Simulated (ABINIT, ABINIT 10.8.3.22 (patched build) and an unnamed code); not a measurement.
## Excitons of GaP (F-43m): kernels and approximations

Aim: the absorption spectrum of GaP (F-43m) with electron-hole interaction, and what each part of the kernel does.

Method: PBE and many-body steps on it, plane waves, in ABINIT 10.8.3.22 (patched build) and the unnamed code.

### Step 1. The starting structure

It takes space group F-43m (No. 216, cubic). Conventional cell: a = 5.450 Å, b = 5.450 Å, c = 5.450 Å, α = 90.00°, β = 90.00°, γ = 90.00°. Ga has 4 P at 2.36 Å nearest. Nearest to P lie 4 Ga at 2.36 Å. Farther neighbours are not listed.

The cell and positions come from the Crystallography Open Database and are kept as given unless a step says otherwise.

### Step 2. Empty states on the mesh, 4×4×4 mesh, 40 bands

This step: ABINIT 10.8.3.22 (patched build); DFT, PBE, plane waves, norm-conserving pseudopotentials.

The sums over transitions need many empty states on a uniform mesh; this step solves for them.

File run.abi:

```
acell 3*1.0 Angstrom
rprim 
  0.000000000000 2.725250000000 2.725250000000
  2.725250000000 0.000000000000 2.725250000000
  2.725250000000 2.725250000000 0.000000000000
ntypat 2
znucl 31 15
natom 2
typat 1 2
xred 
  0.000000000000 0.000000000000 0.000000000000
  0.250000000000 0.250000000000 0.250000000000
pp_dirpath "pseudos"
pseudos "Ga.upf, P.upf"
ecut 36
ngkpt 4 4 4
nshiftk 1
shiftk 0 0 0
kptopt 1
chksymbreak 0
iscf -2
irdden 1
istwfk *1
nband 40
nbdbuf 4
tolwfr 1e-09
nstep 60
prtvol 0
indata_prefix "in"
outdata_prefix "out"
tmpdata_prefix "tmp"
```

Run with:

```console
$ abinit run.abi > log
```

Numbers of over 12 decimals in the logs are rounded to 6 here.

The log of the run:

```text
.Version 10.8.3.22 of ABINIT. v10.8.2 released Aug 2026.

 Symmetries : space group F-4 3 m (#216); Bravais cF (face-center cubic)
[... echo of the input left out ...]
== DATASET  1 ==================================================================
-   mpi_nproc: 1, omp_nthreads: -1 (-1 if OMP is not activated)

--- !DatasetInfo
iteration_state: {dtset: 1, }
dimensions: {natom: 2, nkpt: 8, mband: 40, nsppol: 1, nspinor: 1, nspden: 1, mpw: 2832, }
cutoff_energies: {ecut:  36.0, pawecutdg:  -1.0, }
[...]
1.15726    1.16059    1.16059    1.16059    1.25113    1.25113    1.25113    1.56198
   1.59224    1.59224    1.62637    1.62637    1.62637    1.73208    1.73208    1.73210
 prteigrs : prtvol=0 or 1, do not print more k-points.

== END DATASET(S) ==============================================================
================================================================================

 -outvars: echo values of variables after computation  --------
            nband          40
             nkpt           8
          spgroup         216
 [... the other variables as echoed above ...]

 Calculation completed.
```

The job ended after 15 s (1 MPI rank of Arm Neoverse V2, shared host; peak memory 0.07 GiB).

Numbers from this step:

| Quantity | Value |
| --- | --- |
| gap | 1.653 eV |
| k of the valence top | 0, 0, 0 |
| k of the conduction bottom | 0.5, 0.5, 0 |
| least direct gap | 1.817 eV |
| k points computed | 8 |
| lowest point of the top converged band, above the valence top | 36.05 eV |

On this mesh the gap is 1.653 eV.

The density comes from a self-consistent run that is not shown.

### Step 3. Screening, 4×4×4 mesh, 36 bands, screening to 98 eV

The RPA dielectric matrix is built and inverted for each q.

This step: RPA screening on PBE, plane waves, norm-conserving pseudopotentials.

run.abi, as its differences from that of step 2:

```diff
@@ -20,10 +20,11 @@
 chksymbreak 0
-iscf -2
-irdden 1
 istwfk *1
-nband 40
-nbdbuf 4
-tolwfr 1e-09
-nstep 60
-prtvol 0
+occopt 1
+irdwfk 1
+optdriver 3
+nband 36
+ecuteps 3.6
+inclvkb 2
+awtr 1
+symchi 1
 indata_prefix "in"
```

Run with:

```console
$ abinit run.abi > log
```

The log of the run:

```text
.Version 10.8.3.22 of ABINIT. v10.8.2 released Aug 2026.

 Symmetries : space group F-4 3 m (#216); Bravais cF (face-center cubic)
[... echo of the input left out ...]
== DATASET  1 ==================================================================
-   mpi_nproc: 1, omp_nthreads: -1 (-1 if OMP is not activated)

--- !DatasetInfo
iteration_state: {dtset: 1, }
dimensions: {natom: 2, nkpt: 8, mband: 36, nsppol: 1, nspinor: 1, nspden: 1, mpw: 2832, }
cutoff_energies: {ecut:  36.0, pawecutdg:  -1.0, }
[...]
--------------------------------------------------------------------------------
[... chi0 elements left out ...]
 For q-point:  0.000010 0.000020 0.000030
  dielectric constant =  17.9548
  dielectric constant without local fields =  19.5424

  Average fulfillment of the sum rule on Im[epsilon] for q-point    1 :     35.93  [%]
[... wings left out ...]
  q-point number  2        q = ( 0.250000, 0.000000, 0.000000) [r.l.u.]
--------------------------------------------------------------------------------
[... chi0 elements left out ...]
  Average fulfillment of the sum rule on Im[epsilon] for q-point    2 :     48.84  [%]

 [... 6 further q-points ...]
```

Elapsed: 9.8 s, on 1 MPI rank; peak memory 0.15 GiB.

This step gave:

```yaml
eps_infinity_with_local_fields_on_this_mesh_along_the_program_s_q_direction: 17.95
the_same_without_local_fields: 19.54
plasma_frequency: 24.76 eV
plane_waves_in_the_screening_matrix: 89
```

Local fields lower ε∞ by 8 %. On a Γ-centred mesh this coarse the value itself is usually too large, while a short band sum pulls it down.

### Step 4. Self-energy, 4×4×4 mesh, 36 bands, screening to 98 eV

The self-energy is evaluated for the states that the input lists, and the levels follow from it, in one-shot runs by the linearised quasiparticle equation.

This step: G0W0 on PBE, plane waves, norm-conserving pseudopotentials.

run.abi, as its differences from that of step 3:

```diff
@@ -23,8 +23,17 @@
 irdwfk 1
-optdriver 3
+optdriver 4
 nband 36
+gwcalctyp 0
+ecutsigx 36
+symsigma 1
+nkptgw 2
+kptgw 
+  0.0000000000 0.0000000000 0.0000000000
+  0.5000000000 0.5000000000 0.0000000000
+bdgw 
+  7 13
+  8 11
 ecuteps 3.6
-inclvkb 2
-awtr 1
-symchi 1
+irdscr 1
+ppmodel 1
 indata_prefix "in"
```

Run with:

```console
$ abinit run.abi > log
```

The log of the run:

```text
.Version 10.8.3.22 of ABINIT. v10.8.2 released Aug 2026.

 Symmetries : space group F-4 3 m (#216); Bravais cF (face-center cubic)
[... echo of the input left out ...]
== DATASET  1 ==================================================================
-   mpi_nproc: 1, omp_nthreads: -1 (-1 if OMP is not activated)

--- !DatasetInfo
iteration_state: {dtset: 1, }
dimensions: {natom: 2, nkpt: 8, mband: 36, nsppol: 1, nspinor: 1, nspden: 1, mpw: 2832, }
cutoff_energies: {ecut:  36.0, pawecutdg:  -1.0, }
[...]
Band     E0 <VxcDFT>   SigX SigC(E0)      Z dSigC/dE  Sig(E)    E-E0       E
[...]
10   6.010  -9.355  -5.501  -3.478   0.808  -0.238  -9.051   0.304   6.313
       11   6.179 -10.511  -6.390  -3.529   0.802  -0.247 -10.036   0.475   6.654

== END DATASET(S) ==============================================================
================================================================================

 -outvars: echo values of variables after computation  --------
           etotal      0.0000000000E+00
            nband          36
             nkpt           8
          spgroup         216
 [... the other variables as echoed above ...]

 Calculation completed.
```

Wall time 4 s (1 MPI rank); peak memory 0.18 GiB.

This step gave:

```yaml
g0w0_gap_on_the_points_computed: 1.981 eV
starting_gap_on_the_mesh: 1.653 eV
k_of_the_valence_top: 0, 0, 0
k_of_the_conduction_bottom: 0.5, 0.5, 0
least_direct_g0w0_gap_on_the_computed_points: 2.378 eV
```

The gap on the mesh goes from 1.65 eV to 1.98 eV, a correction of +0.33 eV.

The gap opens by 0.328 eV; the next steps shift the empty bands rigidly by 0.328 eV. The least direct G0W0 gap is 2.378 eV, so this shift leaves the direct transitions −0.23 eV off.

### Step 5. Excitons

Optical absorption needs the electron-hole interaction, solved here in a basis of vertical transitions on the mesh.

This step: Bethe-Salpeter equation on PBE with a scissors shift, plane waves, norm-conserving pseudopotentials.

run.abi, as its differences from that of step 4:

```diff
@@ -23,17 +23,17 @@
 irdwfk 1
-optdriver 4
-nband 36
-gwcalctyp 0
-ecutsigx 36
-symsigma 1
-nkptgw 2
-kptgw 
-  0.0000000000 0.0000000000 0.0000000000
-  0.5000000000 0.5000000000 0.0000000000
-bdgw 
-  7 13
-  8 11
+optdriver 99
+bs_calctype 1
+mbpt_sciss 0.328 eV
+bs_loband 7
+nband 13
+bs_exchange_term 1
+bs_coulomb_term 11
+bs_coupling 0
+bs_algorithm 1
+bs_freq_mesh 0 8 0.05 eV
+zcut 0.15 eV
 ecuteps 3.6
+ecutwfn 18
+inclvkb 2
 irdscr 1
-ppmodel 1
 indata_prefix "in"
```

Run with:

```console
$ abinit run.abi > log
```

The log of the run:

```text
.Version 10.8.3.22 of ABINIT. v10.8.2 released Aug 2026.

 Symmetries : space group F-4 3 m (#216); Bravais cF (face-center cubic)
[... echo of the input left out ...]
== DATASET  1 ==================================================================
-   mpi_nproc: 1, omp_nthreads: -1 (-1 if OMP is not activated)

--- !DatasetInfo
iteration_state: {dtset: 1, }
dimensions: {natom: 2, nkpt: 8, mband: 13, nsppol: 1, nspinor: 1, nspden: 1, mpw: 1008, }
cutoff_energies: {ecut:  18.0, pawecutdg:  -1.0, }
electrons: {nelect:   1.80000000E+01, charge:   0.00000000E+00, occopt:   1.00000000E+00, tsmear:   1.00000000E-02, }

 Exciton: Calculation of dielectric properties by solving the Bethe-Salpeter equation
 in frequency domain and reciprocal space on a transitions basis set.
 Based on a program developed by L. Reining, V. Olevano, F. Sottile,
 S. Albrecht, and G. Onida. Incorporated in ABINIT by M. Giantomassi.

.Using double precision arithmetic ; gwpc =  8

[... cell and pseudopotentials left out ...]
--------------------------------------------------------------------------------

 ==== K-mesh for the wavefunctions ====
 Number of points in the irreducible wedge :     8
[... list of points left out ...]
 Together with 24 symmetry operations and time-reversal symmetry
 yields    64 points in the full Brillouin Zone.

 ==== Q-mesh for the screening function ====
 Number of points in the irreducible wedge :     8
[... list of points left out ...]
 Together with 24 symmetry operations and time-reversal symmetry
 yields    64 points in the full Brillouin Zone.

 vcoul_init : cutoff-mode = AUXILIARY_FUNCTION
 q-points for optical limit:   1
     1)      0.000010    0.000020    0.000030
 setmesh: FFT mesh size selected  =    24x   24x   24
          total number of points  =        13824

 ==== Fundamental parameters for the solution of the Bethe-Salpeter equation: ====
 Algorithm: Direct diagonalization.
 Dimension of the v, W matrices,  npweps  = 89
 Cutoff for the wavefunctions,    npwwfn  = 965
 Number of k-points in the IBZ,   nkibz   = 8
 Highest empty band included,     nband   = 13
 === Spin UP ===
 Number of resonant transitions          768
 Lowest occupied state                   7
 Highest occupied state                  9
 Lowest unoccupied state                 10
 Highest unoccupied state                13
 Minimum frequency [eV]           Emin    =   0.00
 Maximum frequency [eV]           Emax    =   8.00
 Frequency step [eV]              dE      =   0.05
 Lorentzian broadening [eV]       eta     =   0.15
 RPA L0 with KS energies and KS wavefunctions
 Scissors operator energy [eV] =          0.33
 Local fields effects (v term) included
 Excitonic effects (W term) included
 Full W_GG' included
 W is read from an external SCR file
 Resonant-only calculation (Hermitian case)

 Calculating epsilon_Macro(q-->0,w), along the following directions:
 q = (  0.946444  0.000000  0.000000) [r.l.u.]
 q = (  0.000000  0.946444  0.000000) [r.l.u.]
 q = (  0.000000  0.000000  0.946444) [r.l.u.]
 q = (  0.000000  0.819644  0.819644) [r.l.u.]
 q = (  0.819644  0.000000  0.819644) [r.l.u.]
 q = (  0.819644  0.819644  0.000000) [r.l.u.]
 Number of electrons calculated from density =   17.8520; Expected =   18.0000
 average of density, n =  0.065349
 r_s =    1.5401
 omega_plasma =   24.6590 [eV]

. Writing resonant excitonic Hamiltonian on file out_BSR; file size=   0.00 [Gb].
 Direct diagonalization of the resonant excitonic Hamiltonian, Matrix size= 768
. Using LAPACK sequential version.
 Excitonic eigenvalues in eV up to n=   32
   1.99068   1.99211   1.99314   2.86499   2.87646   2.87702   2.90020   2.91243
   2.91274   2.95608   2.95628   2.97389   2.97409   3.00270   3.00308   3.00318
   3.00916   3.00935   3.00946   3.01005   3.01010   3.02414   3.02590   3.02602
   3.02792   3.02975   3.02982   3.99682   3.99854   3.99986   4.03090   4.03155

 First excitonic eigenvalue=    1.99 [eV]
 Last  excitonic eigenvalue=   17.54 [eV]

 GW  direct gap       2.14  0.00 [eV]
 EXC direct gap       1.99  0.00 [eV]
 EXC binding energy   0.15  0.00 [eV]

 Excitonic eigenvalues up to the GW energy gap [eV]
  1 (  1.99  0.00)
  2 (  1.99  0.00)
  3 (  1.99  0.00)

 Macroscopic dielectric function:
 omega [eV] <KS_RPA_nlf>  <GW_RPA_nlf>  <BSE>
   0.0000  19.3007   0.0000  17.5988   0.0000  19.7892   0.0000
   0.0500  19.3059   0.0316  17.6024   0.0219  19.7946   0.0333
   0.1000  19.3215   0.0634  17.6133   0.0440  19.8110   0.0668
   0.1500  19.3475   0.0955  17.6314   0.0662  19.8385   0.1006
   0.2000  19.3842   0.1281  17.6569   0.0886  19.8771   0.1349
   0.2500  19.4316   0.1615  17.6898   0.1114  19.9271   0.1699
   0.3000  19.4901   0.1957  17.7303   0.1346  19.9887   0.2058
   0.3500  19.5599   0.2310  17.7785   0.1584  20.0623   0.2427
   0.4000  19.6415   0.2678  17.8347   0.1828  20.1481   0.2809
   0.4500  19.7353   0.3061  17.8989   0.2079  20.2466   0.3207

 Writing KS-RPA macroscopic dielectric function without local fields to file: out_RPA_NLF_MDF
 Writing GW-RPA macroscopic dielectric function without local fields to file: out_GW_NLF_MDF
 Writing EXC Macroscopic dielectric function to file: out_EXC_MDF

== END DATASET(S) ==============================================================
================================================================================

 -outvars: echo values of variables after computation  --------
           etotal      0.0000000000E+00
            nband          13
             nkpt           8
          spgroup         216
 [... the other variables as echoed above ...]

 Calculation completed.
```

Elapsed: 39 s, on 1 MPI rank; peak memory 0.09 GiB.

This step gave:

| Quantity | Value |
| --- | --- |
| direct gap of the transition levels | 2.145 eV |
| transitions in the window | 768 |
| first strong exciton (over a fiftieth of the strongest listed) | 1.991 eV |
| lowest state | 1.991 eV |
| binding of the lowest state below the direct gap | 0.1547 eV |
| Coulomb term of one mesh cell | 0.1658 eV |

The binding is 0.93 times the screened Coulomb term of one mesh cell (0.17 eV), so it is not shown settled.

The lowest state lies at 1.991 eV, 0.155 eV under the direct gap.

Lines within 3 meV are set at the lowest of them, and the highest group, which the list may cut short, is left out. Exciton lines, with heights relative to the strongest:

```csv
position (eV),lines merged,"oscillator strength, relative"
1.991,3,62
2.865,1,63
2.877,2,100
2.900,1,0.0
2.912,2,5.3
2.956,2,17
2.974,2,2.7
```

The ε₂ has structure finer than the step of the table below, so its rows give means over 0.25 eV, whole bins alone (the curve runs from 0 to 7.95 eV). Peaks (eV: height): BSE 2.000: 27.6, 2.900: 75.2, 4.550: 46.3; no electron-hole interaction 2.150: 18.1, 3.150: 65.4, 4.200: 27.6, 4.800: 64.0, 5.750: 21.9; Kohn-Sham, no shift 1.800: 17.8, 2.800: 66.1, 4.450: 64.0, 5.400: 22.2.

Mean over the three Cartesian directions of q; broadening 0.15 eV; transition window only. Limits: finite bands, cutoff and mesh; exchange with frozen shells missing; no spin-orbit coupling; coarse k mesh; exciton not shown settled in the k mesh. The ε₂ by photon energy; means over each step:

```csv
photon energy (eV),BSE,no electron-hole interaction,"Kohn-Sham, no shift"
0.25,0.172,0.112,0.163
0.50,0.366,0.235,0.349
0.75,0.618,0.386,0.597
1.00,0.992,0.590,0.990
1.25,1.66,0.908,1.79
1.50,3.25,1.52,4.36
1.75,9.53,3.18,13.9
2.00,23.0,10.5,10.0
2.25,11.9,13.1,7.05
2.50,14.0,6.81,15.9
2.75,47.5,11.2,51.8
3.00,50.4,40.1,29.4
3.25,14.4,43.0,9.79
3.50,7.58,12.6,8.38
3.75,9.69,7.91,18.7
4.00,22.5,13.8,22.6
4.25,22.8,24.2,35.9
4.50,41.9,26.8,54.7
4.75,28.6,56.7,19.2
5.00,9.19,28.9,8.84
5.25,6.02,10.0,13.8
5.50,11.0,10.6,16.8
5.75,9.36,18.8,11.0
6.00,8.15,11.4,6.53
6.25,4.77,8.65,2.66
6.50,2.09,3.35,1.89
6.75,1.64,2.00,1.88
7.00,1.70,1.80,2.79
7.25,2.31,2.57,1.80
7.50,1.48,2.22,1.21
7.75,1.04,1.35,1.15
```

### Step 6. Triplet (no exchange term)

run.abi, as its differences from that of step 5:

```diff
@@ -28,3 +28,3 @@
 nband 13
-bs_exchange_term 1
+bs_exchange_term 0
 bs_coulomb_term 11
@@ -32,3 +32,3 @@
 bs_algorithm 1
-bs_freq_mesh 0 8 0.05 eV
+bs_freq_mesh 0 6 0.05 eV
 zcut 0.15 eV
```

Run with:

```console
$ abinit run.abi > log
```

The log of the run:

```text
.Version 10.8.3.22 of ABINIT. v10.8.2 released Aug 2026.

 Symmetries : space group F-4 3 m (#216); Bravais cF (face-center cubic)
[... echo of the input left out ...]
== DATASET  1 ==================================================================
-   mpi_nproc: 1, omp_nthreads: -1 (-1 if OMP is not activated)

--- !DatasetInfo
iteration_state: {dtset: 1, }
dimensions: {natom: 2, nkpt: 8, mband: 13, nsppol: 1, nspinor: 1, nspden: 1, mpw: 1008, }
cutoff_energies: {ecut:  18.0, pawecutdg:  -1.0, }
electrons: {nelect:   1.80000000E+01, charge:   0.00000000E+00, occopt:   1.00000000E+00, tsmear:   1.00000000E-02, }

 Exciton: Calculation of dielectric properties by solving the Bethe-Salpeter equation
 in frequency domain and reciprocal space on a transitions basis set.
 Based on a program developed by L. Reining, V. Olevano, F. Sottile,
 S. Albrecht, and G. Onida. Incorporated in ABINIT by M. Giantomassi.

.Using double precision arithmetic ; gwpc =  8

[... cell and pseudopotentials left out ...]
--------------------------------------------------------------------------------

 ==== K-mesh for the wavefunctions ====
 Number of points in the irreducible wedge :     8
[... list of points left out ...]
 Together with 24 symmetry operations and time-reversal symmetry
 yields    64 points in the full Brillouin Zone.

 ==== Q-mesh for the screening function ====
 Number of points in the irreducible wedge :     8
[... list of points left out ...]
 Together with 24 symmetry operations and time-reversal symmetry
 yields    64 points in the full Brillouin Zone.

 vcoul_init : cutoff-mode = AUXILIARY_FUNCTION
 q-points for optical limit:   1
     1)      0.000010    0.000020    0.000030
 setmesh: FFT mesh size selected  =    24x   24x   24
[...]
q = (  0.819644  0.819644  0.000000) [r.l.u.]
 Number of electrons calculated from density =   17.8520; Expected =   18.0000
 average of density, n =  0.065349
 r_s =    1.5401
 omega_plasma =   24.6590 [eV]

. Writing resonant excitonic Hamiltonian on file out_BSR; file size=   0.00 [Gb].
 Direct diagonalization of the resonant excitonic Hamiltonian, Matrix size= 768
. Using LAPACK sequential version.
 Excitonic eigenvalues in eV up to n=   32
   1.95770   1.95936   1.96045   2.79762   2.81474   2.81549   2.87610   2.87928
   2.87962   2.92283   2.92308   2.97057   2.97078   3.00151   3.00178   3.00188
   3.00788   3.00791   3.00919   3.00939   3.00950   3.02319   3.02477   3.02486
   3.02701   3.02723   3.02726   3.92754   3.93250   3.93408   3.96067   3.96439

 First excitonic eigenvalue=    1.96 [eV]
 Last  excitonic eigenvalue=   17.50 [eV]

 GW  direct gap       2.14  0.00 [eV]
 EXC direct gap       1.96  0.00 [eV]
 EXC binding energy   0.19  0.00 [eV]

 Excitonic eigenvalues up to the GW energy gap [eV]
  1 (  1.96  0.00)
  2 (  1.96  0.00)
  3 (  1.96  0.00)

 Macroscopic dielectric function:
 omega [eV] <KS_RPA_nlf>  <GW_RPA_nlf>  <BSE>
   0.0000  19.3007   0.0000  17.5988   0.0000  21.0158   0.0000
   0.0500  19.3059   0.0316  17.6024   0.0219  21.0220   0.0377
   0.1000  19.3215   0.0634  17.6133   0.0440  21.0405   0.0756
[...]
0.4000  19.6415   0.2678  17.8347   0.1828  21.4222   0.3186
   0.4500  19.7353   0.3061  17.8989   0.2079  21.5339   0.3640

 Writing KS-RPA macroscopic dielectric function without local fields to file: out_RPA_NLF_MDF
 Writing GW-RPA macroscopic dielectric function without local fields to file: out_GW_NLF_MDF
 Writing EXC Macroscopic dielectric function to file: out_EXC_MDF

== END DATASET(S) ==============================================================
================================================================================

 -outvars: echo values of variables after computation  --------
           etotal      0.0000000000E+00
            nband          13
             nkpt           8
          spgroup         216
 [... the other variables as echoed above ...]

 Calculation completed.
```

Run time: 39 s. Hardware: 1 MPI rank; peak memory 0.09 GiB.

The lowest triplet lies at 1.958 eV; without spin-orbit coupling triplets are dark, so no spectrum is read.

(Continued in part 2 of 3.)

[Paths, hosts, dates, memory and timing lines, banners, echoed tables and standing remarks are left out of the program output.]

[Logs are printed without paths, hosts, clocks, repeated set-up lines and the standing remarks that a program may print on its own settings, such as how far it seeks lower states.]

[Runs of the session that timed out or met a known fault of the program may be left out.]

[Hosts, paths, dates, database ids (printed as entryN), source tags and the programs' standing remarks are cut or masked in the printed files.]

[G0W0 gaps are taken among the corrected bands and points alone; a level outside them can change the order at an edge.]

[Where the unnamed code stands beside ABINIT at settings called matched, ABINIT's density can come from a denser mesh and the files from another edition; pairs whose starting gaps differed by over 0.03 eV were left out, so agreement reads better than it is.]
